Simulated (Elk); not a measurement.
**Optical spectrum of BN (Qingsongite), level by level**

How far do the settings move the optical read-outs of BN (Qingsongite)?

Calculated with Elk 11.2.3 (patched build); DFT, PBE, all-electron APW+lo, Dirac cores, scalar-relativistic bands, independent-particle optical response without local fields.

Report form: the programs' logs are mostly left out.

### Step 1. The structure

It takes space group F-43m (No. 216, cubic). Conventional cell: a = 3.615 Å, b = 3.615 Å, c = 3.615 Å, α = 90.00°, β = 90.00°, γ = 90.00°. N has 4 B at 1.57 Å nearest. Nearest to B lie 4 N at 1.57 Å. Farther neighbours and most contacts between anions are not listed.

### Step 2. Ground state

First the ground state: is it a metal or has it a gap?

This step: DFT, PBE, all-electron APW+lo, Dirac cores, scalar-relativistic bands, ground state (Elk 11.2.3 (patched build)).

Contents of elk.in:

```
tasks
  0
  120

xctype
  20

nempty
  12

lorbcnd
  .true.

rgkmax
  7.0

swidth
  0.0018375

maxscl
  100

epsengy
  1e-05

sppath
  './'

avec
  0.000000000000 3.415679970261 3.415679970261
  3.415679970261 0.000000000000 3.415679970261
  3.415679970261 3.415679970261 0.000000000000

atoms
  2
  'N.in'
  1
  0.750000000000 0.750000000000 0.750000000000   0.000 0.000 0.000
  'B.in'
  1
  0.000000000000 0.000000000000 0.000000000000   0.000 0.000 0.000

ngridk
  16 16 16
```

Command:

```console
$ OMP_NUM_THREADS=4 elk
```

It took 20 s on 4 threads of Intel Xeon 6975P-C (Granite Rapids), shared host; peak memory 0.16 GiB.

This step gave:

```
total energy           : -79.70 Ha
Fermi energy           : 10.38 eV
DOS at the Fermi level : 2.00e-9 states/eV/cell
gap on the k-mesh      : 4.481 eV
direct gap on the mesh : 8.839 eV
```

There is a gap, 4.48 eV on this mesh (points off the mesh can give less), so no carriers' term is needed.

### Step 3. Independent particles

With the density converged, the vertical transitions are summed over the zone.

This step: DFT, PBE, all-electron APW+lo, Dirac cores, scalar-relativistic bands, independent-particle optical response without local fields (Elk 11.2.3 (patched build)).

elk.in, as its differences from that of step 2:

```diff
@@ -1,4 +1,6 @@
 tasks
-  0
-  120
+  121
+
+optcomp
+  1 1
 
@@ -17,9 +19,7 @@
 swidth
-  0.0018375
+  0.0055124
 
-maxscl
-  100
-
-epsengy
-  1e-05
+wplot
+  400 100 0
+  0.0 0.51449
```

Command:

```console
$ OMP_NUM_THREADS=4 elk
```

It took 2.2 s on 4 threads; peak memory 0.03 GiB; 8.6 s of CPU time.

This step gave:

- electronic dielectric constant ε∞, mean over x, y and z (by symmetry where fewer were run): 4.636
- main peak of Im epsilon, first axis: 11.96 eV

Values under the direct gap are tails of Lorentzian lines. Table of Im ε, E ∥ x by photon energy; read off at these points:

| photon energy (eV) | Im ε, E ∥ x |
| --- | --- |
| 0.0 | 0 |
| 0.5 | 0.00352 |
| 1.0 | 0.00712 |
| 1.5 | 0.0109 |
| 2.0 | 0.0149 |
| 2.5 | 0.0193 |
| 3.0 | 0.0242 |
| 3.5 | 0.0298 |
| 4.0 | 0.0363 |
| 4.5 | 0.0441 |
| 5.0 | 0.0537 |
| 5.5 | 0.0658 |
| 6.0 | 0.0816 |
| 6.5 | 0.103 |
| 7.0 | 0.134 |
| 7.5 | 0.183 |
| 8.0 | 0.272 |
| 8.5 | 0.504 |
| 9.0 | 2.02 |
| 9.5 | 4.25 |
| 10.0 | 7.35 |
| 10.5 | 8.17 |
| 11.0 | 9.06 |
| 11.5 | 11.8 |
| 12.0 | 15.5 |
| 12.5 | 12.4 |
| 13.0 | 8.93 |
| 13.5 | 6.46 |

The Im ε, E ∥ x has its highest peak at 12.0 eV. 

### Step 4. RPA with local fields with scissors of 1.5 eV

The induced potential is part of this response.

This step: DFT, PBE, all-electron APW+lo, Dirac cores, scalar-relativistic bands, RPA, optical limit (Elk 11.2.3 (patched build)).

elk.in, as its differences from that of step 3:

```diff
@@ -1,3 +1,9 @@
 tasks
-  121
+  320
+
+fxctype
+  1
+
+gmaxrf
+  2.0
 
@@ -25,2 +31,5 @@
 
+scissor
+  0.055124
+
 sppath
```

Command:

```console
$ OMP_NUM_THREADS=4 elk
```

It took 76 s on 4 threads; peak memory 0.05 GiB; 4.6 min of CPU time.

Numbers from this step:

```
electronic dielectric constant ε∞, mean over x, y and z (by symmetry where fewer were run) : 4.097
```

The runs together. Table of Im ε by photon energy; read off at these points:

| photon energy (eV) | base run | RPA with local fields with scissors of 1.5 eV |
| --- | --- | --- |
| 0.0 | 0 | - |
| 0.5 | 0.00352 | 0.00230 |
| 1.0 | 0.00712 | 0.00463 |
| 1.5 | 0.0109 | 0.00705 |
| 2.0 | 0.0149 | 0.00959 |
| 2.5 | 0.0193 | 0.0123 |
| 3.0 | 0.0242 | 0.0153 |
| 3.5 | 0.0298 | 0.0185 |
| 4.0 | 0.0363 | 0.0222 |
| 4.5 | 0.0441 | 0.0264 |
| 5.0 | 0.0537 | 0.0312 |
| 5.5 | 0.0658 | 0.0370 |
| 6.0 | 0.0816 | 0.0440 |
| 6.5 | 0.103 | 0.0526 |
| 7.0 | 0.134 | 0.0635 |
| 7.5 | 0.183 | 0.0778 |
| 8.0 | 0.272 | 0.0974 |
| 8.5 | 0.504 | 0.126 |
| 9.0 | 2.02 | 0.170 |
| 9.5 | 4.25 | 0.250 |
| 10.0 | 7.35 | 0.457 |
| 10.5 | 8.17 | 1.79 |
| 11.0 | 9.06 | 3.79 |
| 11.5 | 11.8 | 6.60 |
| 12.0 | 15.5 | 7.42 |
| 12.5 | 12.4 | 8.29 |
| 13.0 | 8.93 | 10.7 |
| 13.5 | 6.46 | 14.3 |

ε∞ goes from 4.64 to 4.10, at 4.4 times the base run's time with the bands' step included (this step alone took 76 s, against 2.2 s). Kernel and scissors change together here, so their effects are mixed.

### Step 5. RPA with local fields with scissors of 2 eV

Local fields let the induced charge screen the field inside the cell, which as a rule lowers ε, most along directions where the density is uneven.

elk.in, as its differences from that of step 4:

```diff
@@ -32,3 +32,3 @@
 scissor
-  0.055124
+  0.073499
```

Command:

```console
$ OMP_NUM_THREADS=4 elk
```

The job ended after 67 s (4 threads; peak memory 0.05 GiB).

This step gave:

| Item | Value |
| --- | --- |
| electronic dielectric constant ε∞, mean over x, y and z (by symmetry where fewer were run) | 3.996 |

The runs together. The Im ε by photon energy; read off at these points:

| photon energy (eV) | base run | RPA with local fields with scissors of 2 eV |
| --- | --- | --- |
| 0.0 | 0 | - |
| 0.5 | 0.00352 | 0.00206 |
| 1.0 | 0.00712 | 0.00415 |
| 1.5 | 0.0109 | 0.00631 |
| 2.0 | 0.0149 | 0.00857 |
| 2.5 | 0.0193 | 0.0110 |
| 3.0 | 0.0242 | 0.0136 |
| 3.5 | 0.0298 | 0.0164 |
| 4.0 | 0.0363 | 0.0196 |
| 4.5 | 0.0441 | 0.0232 |
| 5.0 | 0.0537 | 0.0273 |
| 5.5 | 0.0658 | 0.0321 |
| 6.0 | 0.0816 | 0.0378 |
| 6.5 | 0.103 | 0.0447 |
| 7.0 | 0.134 | 0.0533 |
| 7.5 | 0.183 | 0.0642 |
| 8.0 | 0.272 | 0.0784 |
| 8.5 | 0.504 | 0.0979 |
| 9.0 | 2.02 | 0.126 |
| 9.5 | 4.25 | 0.170 |
| 10.0 | 7.35 | 0.251 |
| 10.5 | 8.17 | 0.457 |
| 11.0 | 9.06 | 1.79 |
| 11.5 | 11.8 | 3.79 |
| 12.0 | 15.5 | 6.61 |
| 12.5 | 12.4 | 7.43 |
| 13.0 | 8.93 | 8.30 |
| 13.5 | 6.46 | 10.7 |

ε∞ goes from 4.64 to 4.00, at 4.0 times the base run's time with the bands' step included (this step alone took 67 s, against 2.2 s). Kernel and scissors change together here, so their effects are mixed.

### Step 6. RPA with local fields with scissors of 3 eV

elk.in, as its differences from that of step 5:

```diff
@@ -32,3 +32,3 @@
 scissor
-  0.073499
+  0.110248
```

Command:

```console
$ OMP_NUM_THREADS=4 elk
```

The job ended after 74 s (4 threads; peak memory 0.05 GiB).

Numbers from this step:

| Item | Value |
| --- | --- |
| electronic dielectric constant ε∞, mean over x, y and z (by symmetry where fewer were run) | 3.813 |

The runs together. Table of Im ε by photon energy; read off at these points:

| photon energy (eV) | base run | RPA with local fields with scissors of 3 eV |
| --- | --- | --- |
| 0.00 | 0 | - |
| 0.50 | 0.00352 | 0.00168 |
| 1.00 | 0.00712 | 0.00338 |
| 1.50 | 0.0109 | 0.00512 |
| 2.00 | 0.0149 | 0.00694 |
| 2.50 | 0.0193 | 0.00885 |
| 3.00 | 0.0242 | 0.0109 |
| 3.50 | 0.0298 | 0.0131 |
| 4.00 | 0.0363 | 0.0155 |
| 4.50 | 0.0441 | 0.0182 |
| 5.00 | 0.0537 | 0.0213 |
| 5.50 | 0.0658 | 0.0247 |
| 6.00 | 0.0816 | 0.0287 |
| 6.50 | 0.103 | 0.0334 |
| 7.00 | 0.134 | 0.0391 |
| 7.50 | 0.183 | 0.0459 |
| 8.00 | 0.272 | 0.0544 |
| 8.50 | 0.504 | 0.0652 |
| 9.00 | 2.02 | 0.0794 |
| 9.50 | 4.25 | 0.0989 |
| 10.00 | 7.35 | 0.127 |
| 10.50 | 8.17 | 0.171 |
| 11.00 | 9.06 | 0.252 |
| 11.50 | 11.8 | 0.458 |
| 12.00 | 15.5 | 1.79 |
| 12.50 | 12.4 | 3.78 |
| 13.00 | 8.93 | 6.61 |
| 13.50 | 6.46 | 7.43 |
| 13.79 | 4.96 | 8.48 |

ε∞ goes from 4.64 to 3.81, at 4.3 times the base run's time with the bands' step included (this step alone took 74 s, against 2.2 s). Kernel and scissors change together here, so their effects are mixed.

### Step 7. Cost and result

Times include the step that made the bands; memory is that of the last step alone.

Times are for 4 threads of Intel Xeon 6975P-C (Granite Rapids), shared host. The runs compared:

| no. | run | electronic dielectric constant ε∞, mean over x, y and z (by symmetry where fewer were run) | time | memory (GiB) |
| --- | --- | --- | --- | --- |
| 1 | independent particles | 4.636 | 22 s | 0.03 |
| 2 | RPA with local fields with scissors of 1.5 eV | 4.097 | 96 s | 0.05 |
| 3 | RPA with local fields with scissors of 2 eV | 3.996 | 87 s | 0.05 |
| 4 | RPA with local fields with scissors of 3 eV | 3.813 | 94 s | 0.05 |

### Step 8. Outcome

| Property | Result |
| --- | --- |
| electronic dielectric constant ε∞, mean over x, y and z (by symmetry where fewer were run) (independent particles) | 4.64 |
| main peak of Im epsilon, first axis | 12.0 eV |

In words: ε∞ moves most in “RPA with local fields with scissors of 3 eV” (-18 %), “RPA with local fields with scissors of 2 eV” (-14 %) and “RPA with local fields with scissors of 1.5 eV” (-12 %). On the mesh the gap is 4.48 eV and the least direct gap 8.84 eV, so on this mesh the band edges lie at different points. Across the runs of step 7 the electronic dielectric constant ε∞, mean over x, y and z (by symmetry where fewer were run) runs from 3.81 (RPA with local fields with scissors of 3 eV) to 4.64 (independent particles), while the wall time spans a factor of 4.4. In the base spectrum excitons and phonon-assisted transitions are missing, and so are local fields; PBE gaps are as a rule too small, which pulls the onset down and ε∞ up. The sum runs over mesh points, so small or evenly spaced maxima can still be ripples of the mesh.

[Machine, clock and banner lines and Python warnings are left out of the logs.]

[Logs are printed without paths, hosts, clocks, repeated set-up lines and the standing remarks that a program may print on its own settings, such as how far it seeks lower states.]

[Hosts, paths, dates, database ids (printed as entryN), source tags and the programs' standing remarks are cut or masked in the printed files.]
